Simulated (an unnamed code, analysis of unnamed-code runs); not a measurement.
# H centre (neutral interstitial F) in BaF2: hyperfine coupling, PBE, part 2 of 2

How near does this set-up come to the measured hyperfine coupling? Subject: H centre (neutral interstitial F) in BaF2. Set-up: PBE, 96-site cell, measured lattice, 420 eV, k: the single point 1/4 1/4 1/4 then 2x2x2 shifted 0.5 0.5 0.5. The model is a cell of 96 host atoms with 1 F put in. The isotropic coupling follows from the spin density at the nucleus, the nuclear g-factor and the total spin. The measured lattice removes the functional's error in the volume.

unnamed code; PBE, 96-site cell, measured lattice, 420 eV, k: the single point 1/4 1/4 1/4 then 2x2x2 shifted 0.5 0.5 0.5.

So far: The structure; Relaxation, charge 0.

## Step 2: Relaxation, charge 0 (continued)

Level of this step: plane-wave PAW DFT, PBE; relaxation of all atoms of a defect supercell (unnamed code).

The steps of the relaxation:

```tsv
step	energy less that of the first step (eV)	largest force component (eV/Å)
1	0.0000	0.9012
2	-0.2098	0.4254
3	-0.4316	0.0886
4	-0.4571	0.0576
5	-0.4599	0.0546
6	-0.4624	0.0351
7	-0.4644	0.0125
8	-0.4644	0.0125
```

Forces are held to the 6 operations that the run works with; a distortion that breaks them can't arise in this run.

The atoms that moved most (Å):

```tsv
atom	dx	dy	dz	length
F97	-0.327	-0.327	-0.327	0.566
F12	-0.210	-0.210	-0.210	0.365
F7	0.085	-0.097	0.085	0.154
F8	0.085	0.085	-0.097	0.154
F6	-0.097	0.085	0.085	0.154
F9	-0.038	-0.038	0.036	0.065
F10	-0.038	0.036	-0.038	0.065
F11	0.036	-0.038	-0.038	0.065
```

Neighbours of F97 at the end:

```tsv
atom	distance (Å)
F12	2.152
F6	2.712
F8	2.712
F7	2.712
Ba16	2.837
Ba50	2.837
Ba27	2.837
F11	2.964
F10	2.964
F9	2.964
```

Read from the output:

```
free energy                           : -243122.1067 eV
total moment                          : 1.000 μB
integral of the absolute spin density : 1.098 μB
spin contamination                    : 0.002167
```

The relaxation ends 4.8 meV an atom lower, with a largest force component of 0.012 eV/Å.

## Step 3: Contact spin densities

The relaxed structure is kept, and the final numbers are taken at the final level and k-points.

This step: plane-wave PAW DFT, PBE; single point of a defect supercell.

Input file point/input.yaml:

```yaml
crystal:
  lattice:
    - [12.4002, 0.0, 0.0]
    - [0.0, 12.4002, 0.0]
    - [0.0, 0.0, 12.4002]
  atoms:
    - { symbol: Ba, position: [0.001496722, 0.001496722, 0.001496722] }
    - { symbol: Ba, position: [0.002411706, 0.252416677, 0.252416677] }
[... 3 atom lines left out ...]
    - { symbol: F, position: [0.117160282, 0.381828166, 0.381828166] }
    - { symbol: F, position: [0.381828166, 0.117160282, 0.381828166] }
    - { symbol: F, position: [0.381828166, 0.381828166, 0.117160282] }
[... 3 atom lines left out ...]
    - { symbol: F, position: [0.374325612, 0.374325612, 0.374325612] }
[... 3 atom lines left out ...]
    - { symbol: Ba, position: [0.24660445, 0.24660445, 0.499633821] }
[... 3 atom lines left out ...]
    - { symbol: F, position: [0.374996678, 0.374996678, 0.619977624] }
[... 6 atom lines left out ...]
    - { symbol: Ba, position: [0.24660445, 0.499633821, 0.24660445] }
[... 3 atom lines left out ...]
    - { symbol: F, position: [0.374996678, 0.619977624, 0.374996678] }
[... 18 atom lines left out ...]
    - { symbol: Ba, position: [0.499633821, 0.24660445, 0.24660445] }
[... 3 atom lines left out ...]
    - { symbol: F, position: [0.619977624, 0.374996678, 0.374996678] }
[... 30 atom lines left out ...]
    - { symbol: Ba, position: [0.502737437, 0.502737437, 0.502737437] }
[... 11 atom lines left out ...]
    - { symbol: F, position: [0.274151055, 0.274151055, 0.274151055] }
basis:
  ecutwfc: 420
  xc_grid: 2
hamiltonian:
  xc: pbe
kpoints:
  mp_grid: { grid: [2, 2, 2], shift: [0.5, 0.5, 0.5] }
magnetization:
  spin_polarized: true
  initial_magnetization: 1
  spin_locking: { lock_magnetization: hard }
scf:
  occupations: { method: fermi_dirac, width: 0.01 }
  max_iter: 120
output:
  forces: true
  efg: {}
  eigenvalues: true
checkpoint:
  read: "../relax.run"
```

Launch:

```console
> dft run input.yaml --threads 4 --pin off --max-ram 7536MiB --backend cpu --events-out ev --progress --plain --runs-dir out
```

Numbers of over 12 decimals in the logs are rounded to 6 here.

The log of the run:

```text
[...]
Ba: output.efg is read without spin–orbit coupling, which moves field gradients at and beside such atoms by some per cent and up to a factor of two; PAW files take it under magnetization.noncollinear and magnetization.spin_orbit
[...]
Crystal: 97 atoms, lattice volume = 1906.716 Å³
Basis set: ecut = 420 eV, 37385 PW (Γ), exchange–correlation on 180×180×180 points (8 copies of the dense FFT grid, shifted against one another)
Bands: 485, of which v1, the nominal top of the filled ones, is band 388 counted from 1 (387 counted from 0)
Symmetry: 6 space group operations
[...]
k-points: 2 of 8 (time reversal used)
[...]
Starting moments: Σ|m| = 1 μB on 97 of 97 sites; this step starts from the density that it was given
[...]
atom  12  F  V_zz =   +16.036721   η = 0.0000   by run symmetry: allowed
[...]
atom  16  Ba V_zz =    -3.413714   η = 0.0491   by run symmetry: allowed
[...]
atom  27  Ba V_zz =    -3.413714   η = 0.0491   by run symmetry: allowed
[...]
atom  31  F  V_zz =    +0.637079   η = 0.0157   by run symmetry: allowed
[...]
atom  50  Ba V_zz =    -3.413714   η = 0.0491   by run symmetry: allowed
[...]
atom  85  Ba V_zz =    +5.787270   η = 0.0000   by run symmetry: allowed
[...]
atom  97  F  V_zz =   +27.145231   η = 0.0000   by run symmetry: allowed
[...]
--- Band table (eV) ---
[...]
[... further k-points left out ...]
[key lines of the parts left out:]
SCF converged after 7 iterations
Magnetization: 1.0000 μB (388.0000 up, 387.0000 down)
Free energy (F): -243122.105739 eV
Fermi energy:    3.374463 (↑ 6.797814, ↓ 3.374307) eV
```

It took 7.6 min on 4 threads of Arm Neoverse V1, shared host; peak memory 5.8 GiB.

Reading the cycles: dr2 is the Hartree energy of the density residual (eV), the measure of convergence; HF is the Harris–Foulkes estimate of the energy, which meets the free energy F at convergence.

This step gave:

- free energy: -243122.1057 eV
- total moment: 1.0000 μB
- integral of the absolute spin density: 1.098 μB
- spin contamination: 0.002172

The largest moments in the atoms' spheres: F97 0.49, F12 0.32, F5 0.03, F9 0.02, F11 0.02, F10 0.02 μB.

Isotropic hyperfine couplings from the contact spin densities (Fermi contact term with core polarisation, no dipolar part), the largest:

```tsv
atom	isotope	distance from the centre (Å)	contact spin density (e/Å³)	A (MHz)
F12	19F	0.79	0.335	208.9
F97	19F	1.37	0.275	171.3
F5	19F	4.54	0.0130	8.1
Ba16	137Ba	2.57	-0.0869	-6.4
Ba27	137Ba	2.57	-0.0869	-6.4
Ba50	137Ba	2.57	-0.0869	-6.4
F9	19F	3.82	0.00948	5.9
F10	19F	3.82	0.00948	5.9
F11	19F	3.82	0.00948	5.9
F89	19F	6.16	0.00812	5.1
```

## Step 4: Outcome

| Item | Value |
| --- | --- |
| 19F on the interstitial side, contact part | 171.3 MHz |
| 19F on the lattice side, contact part | 208.9 MHz |
| integral of the absolute spin density | 1.10 μB |
| time of the whole chain | 25 min on 4 threads |

19F on the interstitial side, contact part: computed 171.3 MHz, measured 742.7 MHz; 571.4 MHz (77 %) below the measurement. 19F on the lattice side, contact part: computed 208.9 MHz, measured 689.4 MHz; 480.5 MHz (70 %) below the measurement. Only the isotropic (Fermi contact) part is computed, with core polarisation; no vibrational averaging.

[Logs are printed without paths, hosts, clocks, repeated set-up lines and the standing remarks that a program may print on its own settings, such as how far it seeks lower states.]

[Hosts, paths, dates, database ids (printed as entryN), source tags and the programs' standing remarks are cut or masked in the printed files.]

[For some hosts the program warned that the k-mesh of the response run may be too coarse for force constants and the static dielectric constant; such warnings are not shown here.]
